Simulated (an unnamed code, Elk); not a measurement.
**Accuracy in the optics of InF (model structure)**

How far do the settings move the optical read-outs of InF (model structure)? The cell was made here by substitution or stacking, whether or not such a phase is known. It was built so: All Cl replaced by F and Tl replaced by In in the Pm-3m structure of TlCl. The cell is first relaxed with the unnamed code.

Main program and level: Elk 11.2.3 (patched build); DFT, PBE, all-electron APW+lo, Dirac cores, scalar-relativistic bands, independent-particle optical response without local fields.

## Step 1: The starting structure

Symmetry: Pm-3m, No. 221, cubic system. The conventional cell has a = 3.163 Å, b = 3.163 Å, c = 3.163 Å, α = 90.00°, β = 90.00°, γ = 90.00°. Nearest to In lie 8 F at 2.74 Å. Nearest to F lie 8 In at 2.74 Å. All Cl replaced by F and Tl replaced by In in the Pm-3m structure of TlCl. Farther neighbours and most contacts between anions are not listed.

## Step 2: Relaxation

Spectra hang on bond lengths, so the cell is first brought to its minimum.

This step: DFT, PBE, plane-wave PAW, default files, scalar-relativistic, relaxation (unnamed code).

File input.yaml:

```yaml
crystal:
  lattice:
    - [3.16343806, 0.0, 0.0]
    - [0.0, 3.16343806, 0.0]
    - [0.0, 0.0, 3.16343806]
  atoms:
    - { symbol: In, position: [0.0, 0.0, 0.0] }
    - { symbol: F, position: [0.5, 0.5, 0.5] }
kpoints:
  mp_grid: { grid: [7, 7, 7] }
scf:
  occupations: { method: fermi_dirac, width: 0.05 }
hamiltonian:
  xc: pbe
output:
  forces: true
  stress: true
relax:
  f_tol: 0.02
  max_steps: 50
  cell: {}
```

Launch:

```
> dft run input.yaml --threads 2 --pin off --max-ram 5120MiB --backend cpu --events-out ev --progress --plain --runs-dir out
```

Numbers of over 12 decimals in the logs are rounded to 6 here.

Log:

```text
Engine: dft, x86_64-unknown-linux-gnu
Pseudopotentials: kind: paw
Pseudopotential: In, paw, valence charge 13, recommended cutoff 420 eV (normal), In.paw
Pseudopotential: F, paw, valence charge 7, recommended cutoff 420 eV (normal), F.paw
Functional definition: PBE
  parameter kappa = 0.804
  parameter beta = 0.066725
  exchange = pbe_x(kappa = kappa, mu = beta*pi^2/3)
[...]
P = ⅓ Tr σ = -0.0066 GPa (-0.066 kbar)
--- Relaxed structure (6 steps of the walk, 6 accepted, 2 SCFs on fresh bases) ---
  F+E_penalty+E_count = -6406.35654669 eV   max|allowed force component| = 1.387e-29 eV/Å   (the final SCF, on the basis selected at the relaxed cell)
  cell:  # Å, volume = 38.1162 Å³
    - [3.365400, 0, 0]
    - [0, 3.365400, 0]
    - [0, 0, 3.365400]
  atoms:
    - { symbol: In, position: [0, 0, 0] }
    - { symbol: F, position: [0.500000, 0.500000, 0.500000] }
[key lines of the parts left out:]
SCF converged after 6 iterations
Free energy (F): -6406.356547 eV
Fermi energy:    7.307435 eV
```

It took 3.5 s on 2 threads of Intel Xeon Platinum 8488C (Sapphire Rapids), shared host; peak memory 0.35 GiB; 5.3 s of CPU time.

Relaxation path:

```
step  energy less that of the first step (eV)  largest force component (eV/Å)  pressure (GPa)  volume (Å³)
   1                                   0.0000                          0.0000           11.49        31.66
   2                                  -0.1539                          0.0000            0.59        36.52
   3                                  -0.1538                          0.0000            0.09        36.82
   4                                  -0.1537                          0.0000            0.00        36.88
  5*                                  -0.1870                          0.0000            1.39        36.88
   6                                  -0.1894                          0.0000            0.37        37.74
   7                                  -0.1886                          0.0000           -0.03        38.12
  8*                                  -0.1921                          0.0000           -0.01        38.12
```

Relaxation steps marked * repeat the geometry before them on a plane-wave basis chosen anew for their cell, so energy and pressure can jump there.

The run keeps the 48 symmetry operations that it works with, so distortions that break them were not tested.

```
conventional cell, symmetrised  before  after   change
                         a (Å)   3.163  3.365   +6.4 %
                         b (Å)   3.163  3.365   +6.4 %
                         c (Å)   3.163  3.365   +6.4 %
              volume (Å³/atom)   15.83  19.06  +20.4 %
```

Final coordinates:

```cif
data_structure
_symmetry_space_group_name_H-M 'P 1'
_symmetry_Int_Tables_number 1
_cell_length_a 3.3654
_cell_length_b 3.3654
_cell_length_c 3.3654
_cell_angle_alpha 90.000
_cell_angle_beta 90.000
_cell_angle_gamma 90.000
_cell_volume 38.12
loop_
_atom_site_label
_atom_site_type_symbol
_atom_site_fract_x
_atom_site_fract_y
_atom_site_fract_z
_atom_site_occupancy
In1 In 0.00000 0.00000 0.00000 1
F2 F 0.50000 0.50000 0.50000 1
```

The relaxation ends with a pressure of -0.01 GPa.

## Step 3: Ground state

The self-consistent density comes first; it also tells whether there is a gap, which decides the occupations and the need for a Drude term.

This step: DFT, PBE, all-electron APW+lo, Dirac cores, scalar-relativistic bands, ground state (Elk 11.2.3 (patched build)).

File elk.in:

```
tasks
  0
  120

xctype
  20

nempty
  14

lorbcnd
  .true.

rgkmax
  7.0

swidth
  0.0018375

maxscl
  100

epsengy
  1e-05

sppath
  './'

avec
  6.359683738378 0.000000000000 0.000000000000
  0.000000000000 6.359683738378 0.000000000000
  0.000000000000 0.000000000000 6.359683738378

atoms
  2
  'In.in'
  1
  1.000000000000 1.000000000000 0.000000000000   0.000 0.000 0.000
  'F.in'
  1
  0.500000000000 0.500000000000 0.500000000000   0.000 0.000 0.000

ngridk
  7 7 7

vkloff
  0.0500 0.1500 0.2500
```

Launch:

```
> OMP_NUM_THREADS=2 elk
```

Log:

```text
┌─────────────────────────┐
│ Elk code version 11.2.3 │
└─────────────────────────┘

All units are atomic (Hartree, Bohr, etc.)

┌─────────────────────────────────────────────────┐
│ Ground-state run starting from atomic densities │
└─────────────────────────────────────────────────┘

Lattice vectors :
   6.359683738       0.000000000       0.000000000
   0.000000000       6.359683738       0.000000000
   0.000000000       0.000000000       6.359683738

Reciprocal lattice vectors :
  0.9879713466       0.000000000       0.000000000
[...]
interstitial                :    1.925707031
 muffin-tins (core leakage)
  species : 1 (In)
   atom 1                    :    47.15769738     (  0.1268692031E-03)
  species : 2 (F)
   atom 1                    :    8.916595588     ( -0.2954233702E-06)
 total in muffin-tins        :    56.07429297
 total calculated charge     :    57.99987420
 total charge                :    58.00000000
 error                       :   0.1258041345E-03

┌──────────────────────────────┐
│ Self-consistent loop stopped │
└──────────────────────────────┘

Warning : core states of species 1 leak from the muffin-tin :   0.1268692031E-03

Wrote STATE.OUT
[key lines of the parts left out:]
total energy                :     -5983.1729557867
```

This step gave:

* total energy: -5983 Ha
* Fermi energy: 3.209 eV
* DOS at the Fermi level: 0.03967 states/eV/cell

There are states at the Fermi level within the smearing, so the occupations stay smeared and the carriers get a Drude term.

## Step 4: Independent particles

The spectrum is a sum over vertical transitions between filled and empty bands at the fixed density, so many empty bands are needed.

This step: DFT, PBE, all-electron APW+lo, Dirac cores, scalar-relativistic bands, independent-particle optical response without local fields (Elk 11.2.3 (patched build)).

Changes to elk.in since step 3:

```diff
@@ -1,4 +1,9 @@
 tasks
-  0
-  120
+  121
+
+optcomp
+  1 1
+
+intraband
+  .true.
 
@@ -17,9 +22,7 @@
 swidth
-  0.0018375
+  0.0073499
 
-maxscl
-  100
-
-epsengy
-  1e-05
+wplot
+  400 100 0
+  0.0 0.73499
```

Launch:

```
> OMP_NUM_THREADS=2 elk
```

Log:

```text
┌─────────────────────────────────┐
│ Elk code version 11.2.3 started │
└─────────────────────────────────┘

Info(readinput): the functional depends on the density's gradient
 muffin-tin radial points multiplied by    2.00000
 (not where nrmtscf is given)

┌────────────────────┐
│ Current task : 121 │
└────────────────────┘

Info(dielectric):
 dielectric tensor written to EPSILON_ij.OUT
 optical conductivity written to SIGMA_ij.OUT
 plasma frequency written to PLASMA_ij.OUT
 for components
  i = 1, j = 1

┌──────────────────┐
│ Elk code stopped │
└──────────────────┘
```

Read-outs, printed or worked out from the files:

- centre of weight of the strongest loss peak in the window: 10.90 eV
- Drude plasma energy, first axis: 1.840 eV

Sum at mesh points, not converged in k. The Im ε, E ∥ x by photon energy; read off at these points:

photon energy (eV), Im ε, E ∥ x and a bar:
```
     0.50        4.8 ############
     1.00        1.0 #
     1.50        1.0 ##
     2.00        3.4 ########
     2.50        6.9 #################
     3.00        7.5 ###################
     3.50       10.8 ###########################
     3.65       11.9 ##############################
     4.00        7.6 ###################
     4.50        6.7 #################
     5.00        5.3 #############
     5.50        5.7 ##############
     6.00        3.5 ########
     6.50        2.9 #######
     7.00        2.8 ######
     7.50        2.7 ######
     8.00        1.8 ####
     8.50        1.4 ###
     9.00        1.6 ###
     9.50        1.2 ##
    10.00        1.0 ##
    10.50        0.8 #
    11.00        0.6 
    11.50        0.6 #
    12.00        0.5 
    12.50        0.5 
    13.00        0.5 
    13.50        0.6 #
    14.00        0.6 #
    14.50        0.8 #
    15.00        0.9 #
    15.50        0.7 #
    16.00        0.8 #
    16.50        1.0 ##
    17.00        0.7 #
    17.50        0.7 #
    18.00        0.7 #
    18.50        0.4 
    19.00        0.4 
    19.50        0.5
```

The Im ε, E ∥ x has a distinct peak at 3.65 eV. 

## Step 5: Broadening, 0.5 eV

In Elk the same width broadens the lines, damps the carriers and smears the Fermi surface, so the Drude weight can move with it.

Changes to elk.in since step 4:

```diff
@@ -22,3 +22,3 @@
 swidth
-  0.0073499
+  0.0183747
```

Launch:

```
> OMP_NUM_THREADS=2 elk
```

Log:

```text
┌─────────────────────────────────┐
│ Elk code version 11.2.3 started │
└─────────────────────────────────┘

Info(readinput): the functional depends on the density's gradient
 muffin-tin radial points multiplied by    2.00000
 (not where nrmtscf is given)

┌────────────────────┐
│ Current task : 121 │
└────────────────────┘

Info(dielectric):
 dielectric tensor written to EPSILON_ij.OUT
 optical conductivity written to SIGMA_ij.OUT
 plasma frequency written to PLASMA_ij.OUT
 for components
  i = 1, j = 1

┌──────────────────┐
│ Elk code stopped │
└──────────────────┘
```

Numbers from this step:

| Quantity | Value |
| --- | --- |
| centre of weight of the strongest loss peak in the window | 10.97 eV |
| Drude plasma energy, first axis | 2.821 eV |

The runs together. The Im ε by photon energy; read off at these points:

```
photon energy (eV)  base run  broadening, 0.5 eV
              0.50      4.79                16.2
              1.00     0.962                3.89
              1.50      1.00                2.60
              2.00      3.43                3.88
              2.50      6.87                5.84
              3.00      7.55                7.02
              3.50      10.8                8.28
              3.60      11.8                8.37
              3.65      11.9                8.36
              4.00      7.59                7.36
              4.50      6.73                6.19
              5.00      5.32                5.38
              5.50      5.70                4.85
              6.00      3.53                3.83
              6.50      2.91                3.12
              7.00      2.84                2.82
              7.50      2.72                2.52
              8.00      1.83                1.97
              8.50      1.36                1.61
              9.00      1.59                1.50
              9.50      1.19                1.26
             10.00     0.982                1.02
             10.50     0.768               0.837
             11.00     0.558               0.707
             11.50     0.613               0.662
             12.00     0.536               0.612
             12.50     0.466               0.566
             13.00     0.511               0.584
             13.50     0.639               0.642
             14.00     0.614               0.670
             14.50     0.752               0.746
             15.00     0.888               0.812
             15.50     0.748               0.785
             16.00     0.808               0.812
             16.50      1.03               0.855
             17.00     0.701               0.744
             17.50     0.716               0.689
             18.00     0.666               0.629
             18.50     0.448               0.510
             19.00     0.391               0.462
             19.50     0.494               0.486
```

The Drude plasma energy along the first axis goes from 1.84 to 2.82 eV and the centre of weight of the strongest loss peak goes from 10.9 to 11.0 eV.

## Step 6: One more variant

In this try the input is made faulty on purpose, to show what that does.

Changes to elk.in since step 5:

```diff
@@ -22,3 +22,3 @@
 swidth
-  0.0183747
+  0.0073499
 
@@ -27,2 +27,5 @@
   0.0 0.73499
+
+scissor
+  0.055124
```

Launch:

```
> OMP_NUM_THREADS=2 elk
```

Log:

```text
┌─────────────────────────────────┐
│ Elk code version 11.2.3 started │
└─────────────────────────────────┘

Info(readinput): the functional depends on the density's gradient
 muffin-tin radial points multiplied by    2.00000
 (not where nrmtscf is given)

┌────────────────────┐
│ Current task : 121 │
└────────────────────┘

Info(dielectric):
 dielectric tensor written to EPSILON_ij.OUT
 optical conductivity written to SIGMA_ij.OUT
 plasma frequency written to PLASMA_ij.OUT
 for components
  i = 1, j = 1

┌──────────────────┐
│ Elk code stopped │
└──────────────────┘
```

The run finished. A setting was moved off its sound value on purpose, so it serves as a test and not as the result.

The fault put into the input: a scissors shift on a metal.

The base run's input doesn't have this fault.

The Drude plasma energy along the first axis goes from 1.84 to 1.15 eV.

The runs together. Im ε against photon energy; read off at these points:

```
photon energy (eV)  sound run  this run
               1.0      0.962     0.329
               2.0       3.43     0.247
               3.0       7.55     0.865
               3.7       11.7      5.12
               4.0       7.59      6.87
               5.0       5.32      10.9
               5.2       5.33      11.7
               6.0       3.53      6.74
               7.0       2.84      5.71
               8.0       1.83      2.92
               9.0       1.59      2.73
              10.0      0.982      1.36
              11.0      0.558      1.20
              12.0      0.536     0.771
              13.0      0.511     0.616
              14.0      0.614     0.468
              15.0      0.888     0.641
              16.0      0.808     0.755
              17.0      0.701     0.749
              18.0      0.666      1.03
              19.0      0.391     0.717
```

## Step 7: Results

```
Drude plasma energy, first axis                                       : 1.84 eV
centre of weight of the strongest loss peak in the window, first axis : 10.9 eV
```

What this shows: The Drude plasma energy along the first axis moves in “broadening, 0.5 eV” (+53 %). Along x the bare Drude plasma energy is 1.8 eV; Re ε first rises through zero at 0.62 eV, far lower, because interband transitions screen the carriers. Im ε is 2.7 there, so the loss peak at that energy is weak. The carriers' damping of 0.2 eV is typed, not computed; at 0.8 eV the carriers give 85 % of Im ε along the first axis; the rest comes from the sum over bands, which at low energy also holds close bands and the noise of the mesh. Spin-orbit coupling is left out although heavy atoms are present. The cell grew by 20 % in the relaxation, which can come from the guessed start or, where layers or molecules are weakly bound, from the missing dispersion term; a larger cell lowers ε. In the base run the sum runs over mesh points 0.27 Å⁻¹ apart with no interpolation, so peaks are partly noise of the mesh, and the Drude plasma energy, a sum over the Fermi surface, isn't converged. Besides steps told in other documents, this task had 1 run with a known fault of program or setting; those not told in a step above aren't shown.

[Machine, clock and banner lines and Python warnings are left out of the logs.]

[Logs are printed without paths, hosts, clocks, repeated set-up lines and the standing remarks that a program may print on its own settings, such as how far it seeks lower states.]

[Hosts, paths, dates, database ids (printed as entryN), source tags and the programs' standing remarks are cut or masked in the printed files.]
